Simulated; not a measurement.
## A scaling study of G0W0 on LiLuO2 (I4_1/amd)

Wanted: scaling of time and memory of G0W0 for LiLuO2 (I4_1/amd), at one physical accuracy.

Method: G0W0 on LDA, plane waves, PAW.

Report form: the programs' logs are mostly left out.

In doubt: one-shot GW on d or f shells is unsure, so the values of those runs are not to be relied on.

## Step 1: The structure

It takes space group I4_1/amd (No. 141, tetragonal). The conventional cell has a = 4.310 Å, b = 4.310 Å, c = 9.956 Å, α = 90.00°, β = 90.00°, γ = 90.00°. Li has 4 O at 2.17 Å nearest. Lu has 6 O at 2.17 to 2.23 Å nearest. Nearest to O lie 3 Lu at 2.17 to 2.23 Å and 2 Li at 2.17 Å. Farther neighbours and most contacts between anions are not listed.

The cell and positions are those that the Materials Project relaxed with its own functionals (PBE, PBE+U or r2SCAN), kept fixed. Spin-orbit coupling is left out unless a step names it. The default PAW set here is soft_2. Its files were made with PBE.

## Step 2: 8 atoms (1×1×1 cells), 4×4×4 mesh

Now the one-shot GW correction: screening in the RPA, then the self-energy of the levels asked for.

Contents of input.yaml:

```yaml
crystal:
  lattice:
    - [-2.15480753, 2.15480753, 4.97801576]
    - [2.15480753, -2.15480753, 4.97801576]
    - [2.15480753, 2.15480753, -4.97801576]
  atoms:
    - { symbol: Li, position: [0.25, 0.75, 0.5] }
    - { symbol: Li, position: [0.5, 0.5, 0.0] }
    - { symbol: Lu, position: [0.0, 0.0, 0.0] }
    - { symbol: Lu, position: [0.75, 0.25, 0.5] }
    - { symbol: O, position: [0.7761187, 0.7761187, 0.0] }
    - { symbol: O, position: [0.2238813, 0.2238813, 0.0] }
    - { symbol: O, position: [0.5261187, 0.0261187, 0.5] }
    - { symbol: O, position: [0.9738813, 0.4738813, 0.5] }
kpoints:
  mp_grid: { grid: [4, 4, 4] }
hamiltonian:
  xc: lda
scf:
  occupations: { method: fixed }
gw:
  n_empty_bands: 97
  ecut_chi: 60.0
  qp_bands: [v1, c1]
  qp_kpoints: band_edges
  screening: { model: contour_deformation }
```

On the command line:

```bash
$ dft run input.yaml --threads 16 --pin off --max-ram 36864MiB --backend cpu --events-out ev --progress --plain --runs-dir out
```

Elapsed: 22 s, on 16 threads of Arm Neoverse N1, shared host; peak memory 0.95 GiB.

This step gave:

```yaml
bands_summed: 137
rpa_eps_infinity_on_this_mesh_eigenvalues: 3.891, 3.891, 3.950
plane_waves_in_the_screening_matrix: 103
q_points_in_the_mesh: 64
g0w0_gap_on_the_mesh: 6.641 eV
k_of_the_valence_top: 0, 0, 0
k_of_the_conduction_bottom: 0, 0, 0
starting_gap_on_the_mesh: 3.954 eV
z_at_the_valence_top: 0.7712
z_at_the_conduction_bottom: 0.8379
least_direct_g0w0_gap_on_the_computed_points: 6.641 eV
```

The gap on the mesh goes from 3.95 eV to 6.64 eV, a correction of +2.69 eV. Between the two edge states, bare exchange in place of the xc potential would open the gap by 12.68 eV, and correlation takes back 10.00 eV.

## Step 3: No symmetry, 4×4×4 mesh

Edit input.yaml of step 2 so:

```diff
@@ -14,2 +14,3 @@
     - { symbol: O, position: [0.9738813, 0.4738813, 0.5] }
+  symmetry: { detect: false }
 kpoints:
```

Run time: 2.2 min. Hardware: 16 threads; peak memory 1.8 GiB.

This step gave:

```
bands summed                                 : 137
RPA ε∞ on this mesh (eigenvalues)            : 3.891, 3.891, 3.950
plane waves in the screening matrix          : 103
G0W0 gap on the mesh                         : 6.641 eV
k of the valence top                         : 0, 0, 0
k of the conduction bottom                   : 0, 0, 0
starting gap on the mesh                     : 3.954 eV
least direct G0W0 gap on the computed points : 6.641 eV
```

Against the run with 4×4×4 mesh, 97 empty bands, screening to 60 eV, the gap moves by +0.0001 eV.

## Step 4: 1 thread, 4×4×4 mesh

Edit input.yaml of step 3 so:

```diff
@@ -14,3 +14,2 @@
     - { symbol: O, position: [0.9738813, 0.4738813, 0.5] }
-  symmetry: { detect: false }
 kpoints:
```

On the command line:

```bash
$ dft run input.yaml --threads 1 --pin off --max-ram 36864MiB --backend cpu --events-out ev --progress --plain --runs-dir out
```

The job ended after 3.9 min (1 thread; peak memory 0.42 GiB).

(Unchanged from step 3.)

Against the run with 4×4×4 mesh, 97 empty bands, screening to 60 eV, the gap moves by +0.000 eV.

## Step 5: 2 threads, 4×4×4 mesh

input.yaml is that of step 4.

On the command line:

```bash
$ dft run input.yaml --threads 2 --pin off --max-ram 36864MiB --backend cpu --events-out ev --progress --plain --runs-dir out
```

Run time: 2 min. Hardware: 2 threads; peak memory 0.43 GiB; 4 min of CPU time.

(Unchanged from step 3.)

Against the run with 4×4×4 mesh, 97 empty bands, screening to 60 eV, the gap moves by +0.000 eV.

## Step 6: 4 threads, 4×4×4 mesh

input.yaml is that of step 5.

On the command line:

```bash
$ dft run input.yaml --threads 4 --pin off --max-ram 36864MiB --backend cpu --events-out ev --progress --plain --runs-dir out
```

It took 64 s on 4 threads; peak memory 0.52 GiB; 4 min of CPU time.

(Unchanged from step 3.)

Against the run with 4×4×4 mesh, 97 empty bands, screening to 60 eV, the gap moves by +0.000 eV.

## Step 7: 8 threads, 4×4×4 mesh

input.yaml is that of step 6.

On the command line:

```bash
$ dft run input.yaml --threads 8 --pin off --max-ram 36864MiB --backend cpu --events-out ev --progress --plain --runs-dir out
```

It took 34 s on 8 threads; peak memory 0.72 GiB; 4.1 min of CPU time.

Numbers from this step:

- bands summed: 137
- RPA ε∞ on this mesh (eigenvalues): 3.891, 3.891, 3.950
- plane waves in the screening matrix: 103
- G0W0 gap on the mesh: 6.641 eV
- k of the valence top: 0, 0, 0
- k of the conduction bottom: 0, 0, 0
- starting gap on the mesh: 3.954 eV
- least direct G0W0 gap on the computed points: 6.641 eV

Against the run with 4×4×4 mesh, 97 empty bands, screening to 60 eV, the gap moves by +0.000 eV.

## Step 8: 16 atoms (2×1×1 cells), 2×4×4 mesh

Contents of input.yaml:

```yaml
crystal:
  lattice:
    - [-4.30961506, 4.30961506, 9.95603152]
    - [2.15480753, -2.15480753, 4.97801576]
    - [2.15480753, 2.15480753, -4.97801576]
  atoms:
    - { symbol: Li, position: [0.125, 0.75, 0.5] }
    - { symbol: Li, position: [0.25, 0.5, 0.0] }
    - { symbol: Lu, position: [0.0, 0.0, 0.0] }
    - { symbol: Lu, position: [0.375, 0.25, 0.5] }
    - { symbol: O, position: [0.38805935, 0.7761187, 0.0] }
    - { symbol: O, position: [0.11194065, 0.2238813, 0.0] }
    - { symbol: O, position: [0.26305935, 0.0261187, 0.5] }
    - { symbol: O, position: [0.48694065, 0.4738813, 0.5] }
    - { symbol: Li, position: [0.625, 0.75, 0.5] }
    - { symbol: Li, position: [0.75, 0.5, 0.0] }
    - { symbol: Lu, position: [0.5, 0.0, 0.0] }
    - { symbol: Lu, position: [0.875, 0.25, 0.5] }
    - { symbol: O, position: [0.88805935, 0.7761187, 0.0] }
    - { symbol: O, position: [0.61194065, 0.2238813, 0.0] }
    - { symbol: O, position: [0.76305935, 0.0261187, 0.5] }
    - { symbol: O, position: [0.98694065, 0.4738813, 0.5] }
kpoints:
  mp_grid: { grid: [2, 4, 4] }
hamiltonian:
  xc: lda
scf:
  occupations: { method: fixed }
gw:
  n_empty_bands: 194
  ecut_chi: 60.0
  qp_bands: [v1, c1]
  qp_kpoints: band_edges
  screening: { model: contour_deformation }
```

On the command line:

```bash
$ dft run input.yaml --threads 16 --pin off --max-ram 36864MiB --backend cpu --events-out ev --progress --plain --runs-dir out
```

It took 2.2 min on 16 threads; peak memory 3.1 GiB; 32 min of CPU time.

Numbers from this step:

```
bands summed                                 : 274
RPA ε∞ on this mesh (eigenvalues)            : 3.891, 3.891, 3.950
plane waves in the screening matrix          : 201
G0W0 gap on the mesh                         : 6.641 eV
k of the valence top                         : 0, 0, 0
k of the conduction bottom                   : 0, 0, 0
starting gap on the mesh                     : 3.954 eV
least direct G0W0 gap on the computed points : 6.641 eV
```

The gap on the mesh goes from 3.95 eV to 6.64 eV, a correction of +2.69 eV. Between the two edge states, bare exchange in place of the xc potential would open the gap by 12.68 eV, and correlation takes back 10.00 eV.

## Step 9: 32 atoms (2×2×1 cells), 2×2×4 mesh

Contents of input.yaml:

```yaml
crystal:
  lattice:
    - [-4.30961506, 4.30961506, 9.95603152]
    - [4.30961506, -4.30961506, 9.95603152]
    - [2.15480753, 2.15480753, -4.97801576]
  atoms:
    - { symbol: Li, position: [0.125, 0.375, 0.5] }
    - { symbol: Li, position: [0.25, 0.25, 0.0] }
    - { symbol: Lu, position: [0.0, 0.0, 0.0] }
    - { symbol: Lu, position: [0.375, 0.125, 0.5] }
    - { symbol: O, position: [0.38805935, 0.38805935, 0.0] }
    - { symbol: O, position: [0.11194065, 0.11194065, 0.0] }
    - { symbol: O, position: [0.26305935, 0.01305935, 0.5] }
    - { symbol: O, position: [0.48694065, 0.23694065, 0.5] }
[... 20 atom lines left out ...]
    - { symbol: O, position: [0.88805935, 0.88805935, 0.0] }
    - { symbol: O, position: [0.61194065, 0.61194065, 0.0] }
    - { symbol: O, position: [0.76305935, 0.51305935, 0.5] }
    - { symbol: O, position: [0.98694065, 0.73694065, 0.5] }
kpoints:
  mp_grid: { grid: [2, 2, 4] }
hamiltonian:
  xc: lda
scf:
  occupations: { method: fixed }
gw:
  n_empty_bands: 388
  ecut_chi: 60.0
  qp_bands: [v1, c1]
  qp_kpoints: band_edges
  screening: { model: contour_deformation }
```

Elapsed: 8.1 min, on 16 threads; peak memory 7.2 GiB; 1.9 h of CPU time.

Numbers from this step:

```yaml
bands_summed: 548
rpa_eps_infinity_on_this_mesh_eigenvalues: 3.891, 3.891, 3.950
plane_waves_in_the_screening_matrix: 403
g0w0_gap_on_the_mesh: 6.641 eV
k_of_the_valence_top: 0, 0, 0
k_of_the_conduction_bottom: 0, 0, 0
starting_gap_on_the_mesh: 3.954 eV
least_direct_g0w0_gap_on_the_computed_points: 6.641 eV
```

The gap on the mesh goes from 3.95 eV to 6.64 eV, a correction of +2.69 eV. Between the two edge states, bare exchange in place of the xc potential would open the gap by 12.68 eV, and correlation takes back 10.00 eV.

## Step 10: 64 atoms (2×2×2 cells), 2×2×2 mesh

Contents of input.yaml:

```yaml
crystal:
  lattice:
    - [-4.30961506, 4.30961506, 9.95603152]
    - [4.30961506, -4.30961506, 9.95603152]
    - [4.30961506, 4.30961506, -9.95603152]
  atoms:
    - { symbol: Li, position: [0.125, 0.375, 0.25] }
    - { symbol: Li, position: [0.25, 0.25, 0.0] }
    - { symbol: Lu, position: [0.0, 0.0, 0.0] }
    - { symbol: Lu, position: [0.375, 0.125, 0.25] }
    - { symbol: O, position: [0.38805935, 0.38805935, 0.0] }
    - { symbol: O, position: [0.11194065, 0.11194065, 0.0] }
    - { symbol: O, position: [0.26305935, 0.01305935, 0.25] }
    - { symbol: O, position: [0.48694065, 0.23694065, 0.25] }
[... 52 atom lines left out ...]
    - { symbol: O, position: [0.88805935, 0.88805935, 0.5] }
    - { symbol: O, position: [0.61194065, 0.61194065, 0.5] }
    - { symbol: O, position: [0.76305935, 0.51305935, 0.75] }
    - { symbol: O, position: [0.98694065, 0.73694065, 0.75] }
kpoints:
  mp_grid: { grid: [2, 2, 2] }
hamiltonian:
  xc: lda
scf:
  occupations: { method: fixed }
gw:
  n_empty_bands: 776
  ecut_chi: 60.0
  qp_bands: [v1, c1]
  qp_kpoints: band_edges
  screening: { model: contour_deformation }
```

Elapsed: 15 min, on 16 threads; peak memory 16 GiB; 3.7 h of CPU time.

This step gave:

* bands summed: 1096
* RPA ε∞ on this mesh (eigenvalues): 3.891, 3.891, 3.950
* plane waves in the screening matrix: 793
* G0W0 gap on the mesh: 6.641 eV
* k of the valence top: 0, 0, 0
* k of the conduction bottom: 0, 0, 0
* starting gap on the mesh: 3.954 eV
* least direct G0W0 gap on the computed points: 6.641 eV

The gap on the mesh goes from 3.95 eV to 6.64 eV, a correction of +2.69 eV. Between the two edge states, bare exchange in place of the xc potential would open the gap by 12.68 eV, and correlation takes back 10.00 eV.

## Step 11: The runs together

A supercell on the folded mesh samples the same points as the primitive cell, so the gap should stay. Times are wall times on shared hardware, named with each run.

| run | mesh | irreducible k | bands | screening plane waves | threads | gap (eV) | time | CPU time | host memory (GiB) |
| --- | --- | --- | --- | --- | --- | --- | --- | --- | --- |
| 8 atoms (1×1×1 cells) | 4×4×4 | 13 | 137 | 103 | 16 | 6.641 | 22 s | 4.5 min | 0.95 |
| no symmetry | 4×4×4 | 36 | 137 | 103 | 16 | 6.641 | 2.2 min | 27 min | 1.8 |
| 1 thread | 4×4×4 | 13 | 137 | 103 | 1 | 6.641 | 3.9 min | 3.9 min | 0.42 |
| 2 threads | 4×4×4 | 13 | 137 | 103 | 2 | 6.641 | 2 min | 4 min | 0.43 |
| 4 threads | 4×4×4 | 13 | 137 | 103 | 4 | 6.641 | 64 s | 4 min | 0.52 |
| 8 threads | 4×4×4 | 13 | 137 | 103 | 8 | 6.641 | 34 s | 4.1 min | 0.72 |
| 16 atoms (2×1×1 cells) | 2×4×4 | 14 | 274 | 201 | 16 | 6.641 | 2.2 min | 32 min | 3.1 |
| 32 atoms (2×2×1 cells) | 2×2×4 | 9 | 548 | 403 | 16 | 6.641 | 8.1 min | 1.9 h | 7.2 |
| 64 atoms (2×2×2 cells) | 2×2×2 | 4 | 1096 | 793 | 16 | 6.641 | 15 min | 3.7 h | 16 |

## Step 12: What came out

```yaml
8_atoms_1x1x1_cells: 22 s, gap 6.64 eV
no_symmetry: 2.2 min, gap 6.64 eV
1_thread: 3.9 min, gap 6.64 eV
2_threads: 2 min, gap 6.64 eV
4_threads: 64 s, gap 6.64 eV
8_threads: 34 s, gap 6.64 eV
16_atoms_2x1x1_cells: 2.2 min, gap 6.64 eV
32_atoms_2x2x1_cells: 8.1 min, gap 6.64 eV
64_atoms_2x2x2_cells: 15 min, gap 6.64 eV
```

What this shows: From 8 to 64 atoms the gap stays within 0.000 eV, while the time grows 41-fold. Without symmetry the mesh holds 36 points in place of 13, the run takes 6.1 times as long and the gap changes by +0.0001 eV. Going from 1 to 16 threads speeds the run 11-fold, an efficiency of about 66 %. The host was shared, so single times are good to a factor of about two.

[Paths, hosts, dates, memory and timing lines, banners, echoed tables and standing remarks are left out of the program output.]

[Logs are printed without paths, hosts, clocks, repeated set-up lines and the standing remarks that a program may print on its own settings, such as how far it seeks lower states.]

[Runs of the session that timed out or met a known fault of the program may be left out.]

[Cells called generated may have been cut or substituted from an entry of the Crystallography Open Database or the Materials Project.]

[Hosts, paths, dates, database ids (printed as entryN), source tags and the programs' standing remarks are cut or masked in the printed files.]
